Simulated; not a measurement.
# The substitutional impurity Ge_Si in SiC (F-43m) at charge 0

One charge state (0) of a substitutional impurity in SiC (F-43m), run in a cell of 54 host atoms with 1 Si taken out and 1 Ge put in.

Program: an electronic-structure code. Level of theory: plane-wave PAW DFT, PBE; relaxation and single points of a defect supercell. Results are calculated unless marked as measured.

## 1. Starting point

The cell holds 54 atoms: 26 Si, 27 C and 1 Ge. Cell: a = 9.290 Å, b = 9.290 Å, c = 9.290 Å, α = 60.0°, β = 60.0°, γ = 60.0°. It derives from SiC (space group F-43m). Nearest the centre at fractional (0.333, 0.667, 0.667): Ge35 at 0.00 Å, C18 at 1.90 Å, C36 at 1.90 Å, C30 at 1.90 Å, C34 at 1.90 Å, Si25 at 3.10 Å, Si47 at 3.10 Å, Si53 at 3.10 Å.

Coordinates:

```xyz
54
Lattice="0.0000 6.5691 6.5691 6.5691 0.0000 6.5691 6.5691 6.5691 0.0000" Properties=species:S:1:pos:R:3 pbc="T T T"
Si    0.0000    0.0000    0.0000
C     1.0948    1.0948    1.0948
Si    2.1897    2.1897    0.0000
C     3.2845    3.2845    1.0948
Si    4.3794    4.3794    0.0000
C     5.4742    5.4742    1.0948
Si    2.1897    0.0000    2.1897
C     3.2845    1.0948    3.2845
Si    4.3794    2.1897    2.1897
C     5.4742    3.2845    3.2845
Si    6.5691    4.3794    2.1897
C     7.6639    5.4742    3.2845
Si    4.3794    0.0000    4.3794
C     5.4742    1.0948    5.4742
Si    6.5691    2.1897    4.3794
C     7.6639    3.2845    5.4742
Si    8.7588    4.3794    4.3794
C     9.8536    5.4742    5.4742
Si    0.0000    2.1897    2.1897
C     1.0948    3.2845    3.2845
Si    2.1897    4.3794    2.1897
C     3.2845    5.4742    3.2845
Si    4.3794    6.5691    2.1897
C     5.4742    7.6639    3.2845
Si    2.1897    2.1897    4.3794
C     3.2845    3.2845    5.4742
Si    4.3794    4.3794    4.3794
C     5.4742    5.4742    5.4742
Si    6.5691    6.5691    4.3794
C     7.6639    7.6639    5.4742
Si    4.3794    2.1897    6.5691
C     5.4742    3.2845    7.6639
Si    6.5691    4.3794    6.5691
C     7.6639    5.4742    7.6639
Ge    8.7588    6.5691    6.5691
C     9.8536    7.6639    7.6639
Si    0.0000    4.3794    4.3794
C     1.0948    5.4742    5.4742
Si    2.1897    6.5691    4.3794
C     3.2845    7.6639    5.4742
Si    4.3794    8.7588    4.3794
C     5.4742    9.8536    5.4742
Si    2.1897    4.3794    6.5691
C     3.2845    5.4742    7.6639
Si    4.3794    6.5691    6.5691
C     5.4742    7.6639    7.6639
Si    6.5691    8.7588    6.5691
C     7.6639    9.8536    7.6639
Si    4.3794    4.3794    8.7588
C     5.4742    5.4742    9.8536
Si    6.5691    6.5691    8.7588
C     7.6639    7.6639    9.8536
Si    8.7588    8.7588    8.7588
C     9.8536    9.8536    9.8536
```

Known beforehand: the electronic dielectric constant, 7.06, and the static one, 10.43, computed on the host (DFPT, PBEsol, on the r2SCAN cell), and a cell off the functional's own equilibrium shifts the ionic part.

The cell's shortest repeat is 9.3 Å.

## 2. Relaxing the atoms, PBE

Random displacements of about 0.05 Å break the site symmetry at the start, so that the relaxation can reach a distorted minimum if there is one. Forces are taken at the zone centre alone.

The input, q0.relax_smeared/input.yaml:

```yaml
crystal:
  lattice:
    - [0.0, 2.18969493, 2.18969493]
    - [2.18969493, 0.0, 2.18969493]
    - [2.18969493, 2.18969493, 0.0]
  atoms:
    - { symbol: Si, position: [0.0, 0.0, 0.0] }
    - { symbol: C, position: [0.25, 0.25, 0.25] }
  supercell: [3, 3, 3]
  defects: [{ substitution: { at: 34, symbol: Ge } }]
basis:
  ecutwfc: 420
  xc_grid: 2
hamiltonian:
  xc: pbe
  pseudopotentials: { kind: paw, paw: { folder: soft_1 } }
kpoints:
  mp_grid: { grid: [1, 1, 1] }
scf:
  occupations: { method: fermi_dirac, width: 0.01 }
  max_iter: 60
output:
  forces: true
  charged_corrections: { epsilon: 7.06, static_epsilon: 10.43 }
relax:
  f_tol: 0.01
  max_steps: 80
  random_displacement: { amplitude: 0.05, seed: 5044 }
checkpoint:
  write: "../q0.relax_smeared.run"
  compress: false
  write_wavefunctions: true
  write_every: 100000
```

Launch:

```console
> dft run input.yaml --threads 4 --pin off --max-ram 7536MiB --backend cpu --events-out ev --progress --plain --runs-dir out
```

Numbers of over 12 decimals in the logs are rounded to 6 here.

Log:

```text
[... repeated set-up lines and file paths are left out, and long positions are rounded to six places ...]
Engine: dft, aarch64-unknown-linux-gnu
Pseudopotentials: kind: paw
Pseudopotential: Si, paw, valence charge 4, recommended cutoff 420 eV (normal), soft_1/Si.paw
Pseudopotential: C, paw, valence charge 4, recommended cutoff 420 eV (normal), soft_1/C.paw
Pseudopotential: Ge, paw, valence charge 14, recommended cutoff 420 eV (normal), soft_1/Ge.paw
Functional definition: PBE
  parameter kappa = 0.804
  parameter beta = 0.066725
  exchange = pbe_x(kappa = kappa, mu = beta*pi^2/3)
  correlation = pbe_c(beta = beta)
Crystal: 54 atoms, lattice volume = 566.950 Å³
Basis set: ecut = 420 eV, 11017 PW (Γ), exchange–correlation on 128×128×128 points (8 copies of the dense FFT grid, shifted against one another)
Bands: 167, of which v1, the nominal top of the filled ones, is band 113 counted from 1 (112 counted from 0)
Symmetry: 1 space group operations
k-points: 1
Non-local potential: Si, projectors of the file, l = 0: 2, l = 1: 2, l = 2: 1
Non-local potential: C, projectors of the file, l = 0: 2, l = 1: 2, l = 2: 1
Non-local potential: Ge, projectors of the file, l = 0: 2, l = 1: 2, l = 2: 3, l = 3: 1
PAW form: soft (Blöchl's): semilocal exchange-correlation on the pseudo side does not see the compensation charge
PAW one-centre angular grid: Si, 110 points (default); XC on 64 Gauss nodes
PAW one-centre angular grid: C, 110 points (default); XC on 64 Gauss nodes
PAW one-centre angular grid: Ge, 590 points (default); XC on 64 Gauss nodes
Initial density: superposition of atomic densities (chi_scale 0.1, normalization cell, long waves kept (reshape's long-wave potential 0.03 eV rms))
Initial wavefunctions: pseudopotential atomic-orbital guess
Functional: x = pbe(κ = 0.804, μ = 0.219515), c = pbe(β = 0.066725)
SCF iter   1: F=—  HF=-27641.044445 eV  |F-HF|=—  |Δ(HF+E_count)|=         —  Δρ=1.44e-1  dr2=1.45e2  ethr=3.10e-3  ⟨swp⟩=6.0  Hψ=716  notcnv=0  defer=25
preconditioner: auto → Resta (q_TF=auto, 2.341 Å⁻¹)  ε∞=4.2  [insulator: Δε(μ)=4.287 eV  Ē_g=13.176 eV  σ=0.010 eV  W_gap=1.00  n_scr=112 (ndim 8)  ℏωp=23.4 eV  f_vac=0.000  D(μ)=0.00/eV (n_scr^D=0)  ε∞_Penn≈4.2]
SCF iter   2: F=—  HF=-27598.413776 eV  |F-HF|=—  |Δ(HF+E_count)|=    4.26e1  Δρ=4.96e-2  dr2=1.30e1  ethr=3.10e-3  ⟨swp⟩=4.0  Hψ=407  notcnv=0  defer=48
SCF iter   3: F=—  HF=-27595.621283 eV  |F-HF|=—  |Δ(HF+E_count)|=    2.79e0  Δρ=1.97e-2  dr2=1.50e0  ethr=3.10e-3  ⟨swp⟩=3.0  Hψ=298  notcnv=0  defer=48
SCF iter   4: F=—  HF=-27595.593673 eV  |F-HF|=—  |Δ(HF+E_count)|=   2.76e-2  Δρ=1.93e-3  dr2=1.80e-2  ethr=6.63e-4  ⟨swp⟩=3.0  Hψ=238  notcnv=0  defer=48
SCF iter   5: F=—  HF=-27595.601538 eV  |F-HF|=—  |Δ(HF+E_count)|=   7.86e-3  Δρ=9.26e-4  dr2=3.41e-3  ethr=7.98e-6  ⟨swp⟩=3.0  Hψ=244  notcnv=0  defer=48
SCF iter   6: F=—  HF=-27595.603434 eV  |F-HF|=—  |Δ(HF+E_count)|=   1.90e-3  Δρ=2.91e-4  dr2=3.61e-4  ethr=1.51e-6  ⟨swp⟩=2.0  Hψ=238  notcnv=0  defer=48
SCF iter   7: F=—  HF=-27595.604103 eV  |F-HF|=—  |Δ(HF+E_count)|=   6.69e-4  Δρ=7.49e-5  dr2=2.37e-5  ethr=1.60e-7  ⟨swp⟩=2.0  Hψ=280  notcnv=0  defer=48
SCF iter   8: F=-27595.604113 eV  HF=-27595.604112 eV  |F-HF|=5.63e-7  |Δ(HF+E_count)|=   9.05e-6  Δρ=1.35e-5  dr2=6.71e-7  ethr=1.11e-9  ⟨swp⟩=5.0  Hψ=591  notcnv=0
SCF 1 converged in 8 iterations: F = -27595.604113 eV  dr2 = 6.71e-7
  greatest PAW one-centre occupation: 0.998 electrons in one spin orbital (limit 2), on the Ge atom at site 34 (counted from 0), in its partial waves of l = 2
relax step   1: F+E_penalty+E_count = -27595.60411252 eV  Δ(F+E_penalty+E_count) = +0.000e0 eV  max|allowed force component| = 2.359e0 eV/Å  Δτ_max = 0.0000 Å  (8 SCF iters, dr2 threshold 2.50e-6 eV, accepted)
[... the SCF cycles and remarks between the steps are left out from here to the last step ...]
relax step   2: F+E_penalty+E_count = -27597.06723789 eV  Δ(F+E_penalty+E_count) = -1.463e0 eV  max|allowed force component| = 9.876e-1 eV/Å  Δτ_max = 0.0693 Å  (5 SCF iters, dr2 threshold 1.00e-4 eV, accepted)
relax step   3: F+E_penalty+E_count = -27597.61475629 eV  Δ(F+E_penalty+E_count) = -5.475e-1 eV  max|allowed force component| = 4.874e-2 eV/Å  Δτ_max = 0.0468 Å  (5 SCF iters, dr2 threshold 6.10e-5 eV, accepted)
relax step   4: F+E_penalty+E_count = -27597.61476883 eV  Δ(F+E_penalty+E_count) = -1.254e-5 eV  max|allowed force component| = 4.952e-2 eV/Å  Δτ_max = 0.0000 Å  (4 SCF iters, accepted)
relax step   5: F+E_penalty+E_count = -27597.61556008 eV  Δ(F+E_penalty+E_count) = -7.913e-4 eV  max|allowed force component| = 8.377e-4 eV/Å  Δτ_max = 0.0031 Å  (5 SCF iters, dr2 threshold 1.53e-7 eV, accepted)
iter 1 solved again at ethr=1.95e-11 eV; its pass at ethr=3.10e-3 eV (dr2=4.41e-8 eV) is discarded
SCF iter   1: F=—  HF=-27597.615549 eV  |F-HF|=—  |Δ(HF+E_count)|=         —  Δρ=2.70e-6  dr2=4.33e-8  ethr=1.95e-11  ⟨swp⟩=2.0  Hψ=575  notcnv=0  defer=48
SCF iter   2: F=-27597.615560 eV  HF=-27597.615560 eV  |F-HF|=5.20e-10  |Δ(HF+E_count)|=   1.16e-5  Δρ=1.64e-6  dr2=1.53e-8  ethr=1.92e-11  ⟨swp⟩=5.0  Hψ=586  notcnv=0
SCF 6 converged in 2 iterations: F = -27597.615560 eV  dr2 = 1.53e-8
relax step   6: F+E_penalty+E_count = -27597.61556011 eV  Δ(F+E_penalty+E_count) = -2.760e-8 eV  max|allowed force component| = 8.583e-4 eV/Å  Δτ_max = 0.0000 Å  (2 SCF iters, accepted)
NSCF: frozen V_eff on 1 k-points
the band table was solved once a step of the walk had ended and its energy, with any forces and stress, was formed, with the checks that follow a solve (930 applications of the Hamiltonian). They found nothing against the state; [...]
SCF converged after 2 iterations
Free energy (F): -27597.615560 eV
Harris-Foulkes:  -27597.615560 eV  (|F-HF|=5.20e-10)
Internal energy: -27597.615560 eV  (E = F + TS)
E sigma→0 (E₀):  -27597.615560 eV
Fermi energy:    10.834931 eV
--- Per-component energies (eV) ---
  E_band       = 663.526775
  E_kinetic    = 3684.400369
  E_local      = -5360.724979  (includes V_loc(G=0)·N_el)
  E_nonlocal   = 1401.736175
  E_hartree    = 2219.542249
  E_xc         = -2862.019898
  E_vxc        = -2944.773939  (∫ρ·V_xc dr)
  E_paw        = -18024.922981  (= ΣΔE_a)
  E_vpaw       = -556.196527  (= ΣTr[D̂ρ^β])
  E_aug_tail   = 0.001370  (compensation charges beyond the density's cutoff)
  E_ewald      = -8655.627865
  E_smearing   = -0.000000  (= −TS)
  E_closure    = 0.000000  (closes the sum)
  Σ components = -27597.615560   (vs F -27597.615560, Δ=0.00e0)
--- Forces (eV/Å), atoms counted from 1 ---
  atom   1  Si     0.00038973    -0.00013670    -0.00001500
  atom   2  C     -0.00011428     0.00011923     0.00038002
  [... 15 atoms left out ...]
  atom  18  C      0.00013236    -0.00008238     0.00011719
  [... 4 atoms left out ...]
  atom  23  Si    -0.00002766    -0.00008338     0.00005508
  [... 1 atom left out ...]
  atom  25  Si     0.00043378     0.00028103    -0.00006251
  [... 4 atoms left out ...]
  atom  30  C      0.00000291    -0.00042868     0.00005083
  atom  31  Si    -0.00000070     0.00024128    -0.00009381
  [... 2 atoms left out ...]
  atom  34  C     -0.00085818    -0.00044376     0.00028897
  atom  35  Ge     0.00066936     0.00070665    -0.00032314
  atom  36  C     -0.00043581    -0.00035366    -0.00014705
  [... 10 atoms left out ...]
  atom  47  Si    -0.00022549    -0.00018363     0.00020845
  [... 5 atoms left out ...]
  atom  53  Si    -0.00005269     0.00017734     0.00005966
  [... 1 atom left out ...]
  max |Σ_I F_I| component: 1.25e-5 eV/Å
--- Band table (eV) ---
  k-point 0: bands = ["-14.3560", "-14.3560", "-14.3560", "-14.2961", [... 159 left out ...] "17.2160", "17.2161", "18.2043", "18.5928"]
--- Relaxed structure (6 steps of the walk, 6 accepted, 0 SCFs on fresh bases) ---
  F+E_penalty+E_count = -27597.61556011 eV   max|allowed force component| = 8.583e-4 eV/Å
  atoms:
    - { symbol: Si, position: [-0.000489, 0.000376, 0.000214] }
    - { symbol: C, position: [0.082872, 0.083714, 0.083556] }
    [... 15 atoms left out ...]
    - { symbol: C, position: [0.073819, 0.753398, 0.753242] }
    [... 4 atoms left out ...]
    - { symbol: Si, position: [0.333083, 0.001372, 0.667173] }
    [... 1 atom left out ...]
    - { symbol: Si, position: [0.333091, 0.332231, 0.001205] }
    [... 4 atoms left out ...]
    - { symbol: C, position: [0.419160, 0.408063, 0.753240] }
    - { symbol: Si, position: [0.333083, 0.667334, 0.001212] }
    [... 2 atoms left out ...]
    - { symbol: C, position: [0.419152, 0.753406, 0.407910] }
    - { symbol: Ge, position: [0.332823, 0.667069, 0.666904] }
    - { symbol: C, position: [0.419152, 0.753405, 0.753246] }
    [... 10 atoms left out ...]
    - { symbol: Si, position: [0.667126, 0.332235, 0.667173] }
    [... 5 atoms left out ...]
    - { symbol: Si, position: [0.667119, 0.667340, 0.667175] }
    [... 1 atom left out ...]
```

It took 12 s on 4 threads of Arm Neoverse V2, shared host; peak memory 0.68 GiB; 42 s of CPU time.

Step by step:

```csv
step,energy less that of the first step (eV),largest force component (eV/Å)
1,0.0000,2.3587
2,-1.4631,0.9876
3,-2.0106,0.0487
4,-2.0107,0.0495
5,-2.0114,0.0008
6,-2.0114,0.0009
```

The atoms that moved most (Å, from the sites as typed, ahead of the random displacement, the mean shift of all atoms taken out):

| atom | dx | dy | dz | length |
| --- | --- | --- | --- | --- |
| C36 | 0.039 | 0.039 | 0.039 | 0.068 |
| C30 | -0.039 | 0.039 | -0.039 | 0.068 |
| C18 | 0.039 | -0.039 | -0.039 | 0.068 |
| C34 | -0.039 | -0.039 | 0.039 | 0.068 |
| Si21 | -0.004 | -0.008 | 0.008 | 0.012 |
| Si25 | -0.004 | 0.008 | -0.008 | 0.012 |
| Si47 | -0.008 | 0.008 | -0.003 | 0.012 |
| Si17 | 0.004 | -0.008 | -0.008 | 0.012 |

The largest force component ends at 0.0009 eV/Å, within the tolerance of 0.01 eV/Å. The energy fell by 2.01 eV, counted from the randomly displaced start.

Neighbours of Ge35 at the end:

```csv
atom,distance (Å)
C34,1.965
C18,1.965
C30,1.965
C36,1.965
Si33,3.108
Si51,3.108
Si5,3.108
Si53,3.108
Si29,3.108
Si23,3.108
Si47,3.108
Si13,3.108
Si25,3.108
Si17,3.108
Si21,3.108
Si31,3.108
```

(Continued in part 2 of 2.)

[Logs are printed without paths, hosts, clocks, repeated set-up lines and the standing remarks that a program may print on its own settings, such as how far it seeks lower states.]

[Hosts, paths, dates, database ids (printed as entryN), source tags and the programs' standing remarks are cut or masked in the printed files.]

[A defect's name tells the site on which it was built; relaxed atoms can leave that site.]

[For some hosts the program warned that the k-mesh of the response run may be too coarse for force constants and the static dielectric constant; such warnings are not shown here.]
